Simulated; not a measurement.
# GaN (F-43m): Te_N, q = 0, part 2 of 2

Wanted: the geometry of Te_N at charge 0 in GaN (F-43m), and the states that it brings. We take a cell of 54 host atoms with 1 N taken out and 1 Te put in.

Plane-wave PAW DFT, r2SCAN; relaxation and single points of a defect supercell.

So far: The structure; Geometry, r2SCAN.

## 3. Levels and charges at this geometry

Level of this step: plane-wave PAW DFT, r2SCAN; single point of a neutral defect supercell on the structure relaxed with r2SCAN; PAW set soft_1.

This run also reports how far each state near the gap is spread, and the spin density at the nuclei.

Contents of q0_M1.point/input.yaml:

```yaml
crystal:
  checkpoint: "../q0_M1.relax.run"
  host: checkpoint
basis:
  ecutwfc: 500
  xc_grid: 2
hamiltonian:
  xc: r2scan
  pseudopotentials: { kind: paw, paw: { folder: soft_1 } }
kpoints:
  mp_grid: { grid: [2, 2, 2], shift: [0.5, 0.5, 0.5] }
magnetization:
  spin_polarized: true
  initial_magnetization: 1
  spin_locking: { lock_magnetization: hard }
scf:
  occupations: { method: fixed }
  max_iter: 100
output:
  forces: true
  eigenvalues: true
  charged_corrections:
    epsilon: 6.0
    static_epsilon: 10.56
    defect_position: [0.416667, 0.416667, 0.416667]
  eigenstates: { localisation: true }
  populations: true
  efg: {}
checkpoint:
  read: "../q0_M1.relax.run"
  write: "../q0_M1.point.run"
  compress: false
  write_wavefunctions: false
  write_every: 100000
```

On the command line:

```console
> dft run input.yaml --threads 4 --pin off --max-ram 15073MiB --backend cpu --events-out ev --progress --plain --runs-dir out
```

Numbers of over 12 decimals in the logs are rounded to 6 here.

The program printed:

```text
[...]
crystal.checkpoint: the structure is that of <dir>, a `relax` run, at its step 7: its result, under r2scan at a charge of 0 e; 54 atoms read, 0 with a starting moment; crystal.structure_sha256 for this input is
Te: output.efg is read without spin–orbit coupling, which moves field gradients at and beside such atoms by some per cent and up to a factor of two; PAW files take it under magnetization.noncollinear and magnetization.spin_orbit
[...]
Crystal: 54 atoms, lattice volume = 614.353 Å³
Basis set: ecut = 500 eV, 15593 PW (Γ), exchange–correlation on 144×144×144 points (8 copies of the dense FFT grid, shifted against one another)
Bands: 303, of which v1, the nominal top of the filled ones, is band 249 counted from 1 (248 counted from 0)
Symmetry: 1 space group operations
[...]
k-points: 4 of 8 (time reversal used)
[...]
Stability of the state it starts from, as read at its close in the collinear treatment: not read, because the mixer in use, unlike msr1, does not test its closes by its own steps (another_mixer); its run was given moments
Starting moments: Σ|m| = 1 μB on 54 of 54 sites; this step starts from the density that it was given
[...]
SCF iter   1: F=—  HF=-119364.640464 eV  |F-HF|=—  |Δ(HF+E_count)|=         —  Δρ=7.97e-7 (↑7.97e-7 ↓7.29e-7)  dr2=1.47e-8  dr2_τ=5.31e-11  dr2_m=4.17e-11  M=1.000 μB ∫|m|=1.065 μB  β_m=1.20  ethr=9.34e-12  ⟨swp⟩=3.5  Hψ=5980  notcnv=0
[...]
SCF iter   2: F=-119364.640464 eV  HF=-119364.640464 eV  |F-HF|=7.57e-9  |Δ(HF+E_count)|=   8.32e-9  Δρ=6.14e-7 (↑6.14e-7 ↓6.02e-7)  dr2=9.67e-9  dr2_τ=3.21e-11  dr2_m=2.35e-12  M=1.000 μB ∫|m|=1.065 μB  ethr=2.95e-12  ⟨swp⟩=2.0  Hψ=4404  notcnv=0
SCF 1 converged in 2 iterations: F = -119364.640464 eV  dr2 = 9.67e-9
[...]
this state was not tested for a lower state beside it, because the mixer in use, unlike msr1, does not test its closes by its own steps (another_mixer; see scf.mixing.algorithm and scf.lower_state_search)
SCF converged after 2 iterations
Magnetization: 1.0000 μB (249.0000 up, 248.0000 down)
Absolute magnetization: 1.0584 μB (∫|ρ↑−ρ↓|, with the PAW one-centre terms)
[...]
Per-site moments (μB) at R_I (Å): [(0.00171984, 0.802082), (0.021422, 0.802082), (0.00285324, 0.787092), [... 51 left out ...]
Free energy (F): -119364.640464 eV
[...]
Internal energy: -119364.640464 eV  (E = F + TS)
E sigma→0 (E₀):  -119364.640464 eV
Fermi energy:    13.065092 (↑ 13.384072, ↓ 10.299835) eV
[...]
--- Forces (eV/Å), atoms counted from 1 ---
  atom   1  Ga     0.00059486     0.00138853    -0.00166803
  atom   2  N      0.00003654     0.00676066    -0.00048780
  [... 7 atoms left out ...]
  atom  10  N      0.01319864     0.00131241     0.00138474
  [... 1 atom left out ...]
  atom  12  N      0.00368932    -0.00050966    -0.00492641
  [... 9 atoms left out ...]
  atom  22  N     -0.00066524     0.01309413    -0.00054556
  [... 1 atom left out ...]
  atom  24  N      0.00173671     0.00377787    -0.00440415
  [... 1 atom left out ...]
  atom  26  N     -0.00428836    -0.00379755     0.01362281
  atom  27  Ga    -0.00706809    -0.01076320    -0.01195768
  atom  28  Te     0.00356571    -0.00540431     0.01248898
  atom  29  Ga     0.00092130     0.00138933     0.00310950
  [... 3 atoms left out ...]
  atom  33  Ga    -0.00496493     0.01158519    -0.00853951
  [... 11 atoms left out ...]
  atom  45  Ga     0.00273212     0.00111858     0.00011300
  [... 9 atoms left out ...]
  max |Σ_I F_I| component: 4.51e-3 eV/Å
--- PAW observables at the nuclei: V_zz in 10²¹ V/m², potentials from the cell's mean, atoms counted from 1 ---
  [... 18 lines on atoms farther from the defect left out ...]
  atom  10  N  V_zz =    -2.286846   η = 0.9282   by run symmetry: allowed
            electrostatic potential = -518.662300 V   contact ρ = 1412.725187 e/Å³   contact ρ_s (e/Å³): all electrons +0.618579, valence +0.606190
  [... 2 lines on atoms farther from the defect left out ...]
  atom  12  N  V_zz =    -2.344128   η = 0.8729   by run symmetry: allowed
[...]
atom  22  N  V_zz =    -2.286451   η = 0.9253   by run symmetry: allowed
[...]
atom  24  N  V_zz =    -2.340998   η = 0.8725   by run symmetry: allowed
[...]
atom  26  N  V_zz =    -2.284894   η = 0.9303   by run symmetry: allowed
[...]
atom  27  Ga V_zz =    +7.290387   η = 0.0033   by run symmetry: allowed
[...]
atom  28  Te V_zz =    +0.070593   η = 0.6175   by run symmetry: allowed
[...]
atom  29  Ga V_zz =    +7.594468   η = 0.0029   by run symmetry: allowed
[...]
atom  33  Ga V_zz =    +7.563226   η = 0.0030   by run symmetry: allowed
[...]
atom  45  Ga V_zz =    +7.599580   η = 0.0007   by run symmetry: allowed
[...]
--- Band table (eV; the first three rows and the last of 8) ---
[...]
[... further k-points left out ...]
--- Löwdin populations: 54 sites ---
  site symbol       q [e]    m [muB]
     0     Ga     12.1675     0.0080
     1      N      5.8079     0.0266
  [... 7 atoms left out ...]
     9      N      5.8127     0.0197
  [... 1 atom left out ...]
    11      N      5.8127     0.0155
  [... 9 atoms left out ...]
    21      N      5.8126     0.0195
  [... 1 atom left out ...]
    23      N      5.8126     0.0154
  [... 1 atom left out ...]
    25      N      5.8127     0.0197
    26     Ga     12.4023     0.0594
    27     Te     15.5377    -0.0030
    28     Ga     12.3926     0.0387
  [... 3 atoms left out ...]
    32     Ga     12.3936     0.0412
  [... 11 atoms left out ...]
    44     Ga     12.3924     0.0381
  [... 9 atoms left out ...]
  spilling = 0.001768 (of n_electrons = 497.000000)
```

Run time: 2.2 min. Hardware: 4 threads of Arm Neoverse V1, shared host; peak memory 4.9 GiB; 8.3 min of CPU time.

From eigenstates.tsv, first k-point; energies on the run's zero. The participation number counts the atoms that a state is spread over, of 54; bands count from 0.

| spin | band | energy (eV) | occupation | participation | largest share on | share |
| --- | --- | --- | --- | --- | --- | --- |
| down | 242 | 9.316 | 1.00 | 31.6 | N54 | 0.05 |
| down | 243 | 9.681 | 1.00 | 27.7 | N14 | 0.06 |
| down | 244 | 9.682 | 1.00 | 27.7 | N48 | 0.06 |
| down | 245 | 9.790 | 1.00 | 9.1 | Te28 | 0.26 |
| down | 246 | 10.298 | 1.00 | 10.8 | Te28 | 0.21 |
| down | 247 | 10.300 | 1.00 | 10.8 | Te28 | 0.21 |
| down | 248 | 12.746 | 0.00 | 51.6 | N2 | 0.03 |
| down | 249 | 14.040 | 0.00 | 32.2 | Ga27 | 0.11 |
| down | 250 | 14.220 | 0.00 | 29.6 | Ga33 | 0.11 |
| down | 251 | 14.226 | 0.00 | 29.7 | Ga45 | 0.09 |
| down | 252 | 14.501 | 0.00 | 44.7 | Ga27 | 0.06 |
| up | 243 | 9.656 | 1.00 | 27.5 | N14 | 0.06 |
| up | 244 | 9.657 | 1.00 | 27.5 | N48 | 0.06 |
| up | 245 | 9.764 | 1.00 | 9.1 | Te28 | 0.26 |
| up | 246 | 10.274 | 1.00 | 10.8 | Te28 | 0.21 |
| up | 247 | 10.275 | 1.00 | 10.7 | Te28 | 0.21 |
| up | 248 | 12.599 | 1.00 | 50.1 | Ga27 | 0.03 |
| up | 249 | 13.788 | 0.00 | 25.9 | Ga27 | 0.13 |
| up | 250 | 14.021 | 0.00 | 26.5 | Ga33 | 0.12 |
| up | 251 | 14.037 | 0.00 | 26.6 | Ga45 | 0.10 |
| up | 252 | 14.365 | 0.00 | 47.0 | Ga27 | 0.05 |
| up | 253 | 14.807 | 0.00 | 43.0 | Ga47 | 0.04 |

Löwdin populations of the atoms near the centre, and their excess over far atoms of the same element, which can also hold differences between inequivalent host sites (the log counts sites from 0):

```
atom  distance from the centre (Å)  electrons  excess
Te28                          0.00     15.538       -
Ga29                          2.39     12.393   0.214
Ga45                          2.39     12.392   0.214
Ga33                          2.40     12.394   0.215
Ga27                          2.40     12.402   0.224
 N22                          3.24      5.813   0.004
 N10                          3.24      5.813   0.004
 N26                          3.24      5.813   0.004
```

The atoms' spheres hold 0.44 of the 1 μB, none over 0.03 μB.

Contact couplings A = (2/3) μ0 ge μB gN μN ρs / (2S h), for each element's most abundant magnetic isotope:

```csv
atom,isotope,distance from the centre (Å),contact spin density (e/Å³),A (MHz)
Ga27,69Ga,2.40,1.60,255.2
Ga33,69Ga,2.40,1.16,184.2
Ga29,69Ga,2.39,1.09,173.3
Ga45,69Ga,2.39,1.07,170.5
Ga15,69Ga,3.74,0.578,92.1
Ga31,69Ga,3.74,0.578,92.1
Ga11,69Ga,3.74,0.568,90.6
Ga23,69Ga,3.74,0.568,90.5
Ga43,69Ga,3.74,0.565,90.1
Ga39,69Ga,3.74,0.565,90.1
```

From the caveats of place-levels on the r2SCAN run of this state at a 2×2×2 shifted mesh, each cut to its opening words:

- charge 0 (1 μB): a band-filling correction moves a carrier to the host's band edge, which changes its energy by -0.845 eV
- charge 0 (1 μB): flagged: stability check not made

## 4. What came out

```
charge                                                                 : 0
total moment                                                           : 1.00 μB, locked in the input
energy gained in the first finished relaxation of this state as set up : 13.96 eV, from the randomly displaced start
largest displacement from the ideal sites                              : 0.46 Å
neighbours of Te28                                                     : Ga 2.39, Ga 2.39, Ga 2.39, Ga 2.40, N 3.24, N 3.24, N 3.24, N 3.25, N 3.25, N 3.25, N 3.25, N 3.25, N 3.25, N 3.26 Å
move of Te28 off its site                                              : 0.01 Å
states at the filling edge                                             : highest filled above lowest empty
```

**Reading.** At charge 0 the cell relaxes by 13.96 eV from its start (a figure that depends in part on that start) in its first finished relaxation; after the last one (r2SCAN) atoms stand up to 0.46 Å from the ideal sites. place-levels (r2SCAN) holds charge 0 at 1 μB, and puts (+1/0) at 2.26 eV (with band filling) and (0/−1) at 2.96 eV (with band filling) above the valence top, with a gap of 2.17 eV. The energy fell by 13.963 eV from the randomly displaced start; against the sites as typed, Ga27 ends farthest off, by 0.46 Å, once the mean shift is taken out. Under r2SCAN at a 2×2×2 shifted mesh, the highest filled level lies above the lowest empty one, over k-points or spin channels, which fixed occupations don't describe. Under r2SCAN at a 2×2×2 shifted mesh, the place-levels run that reads this state adds a band-filling term of -0.84 eV, which it does where it finds carriers beyond a band edge of the host. Under r2SCAN the spin or a carrier reads as spread out; as far as it is, those hyperfine couplings shrink as the cell grows and aren't those of a centre alone. Limits: r2SCAN makes the gap too small and tends to spread out bound carriers; spin–orbit coupling, which can matter with heavy atoms, is left out.

[Logs are printed without paths, hosts, clocks, repeated set-up lines and the standing remarks that a program may print on its own settings, such as how far it seeks lower states.]

[Hosts, paths, dates, database ids (printed as entryN), source tags and the programs' standing remarks are cut or masked in the printed files.]

[A defect's name tells the site on which it was built; relaxed atoms can leave that site.]

[For some hosts the program warned that the k-mesh of the response run may be too coarse for force constants and the static dielectric constant; such warnings are not shown here.]
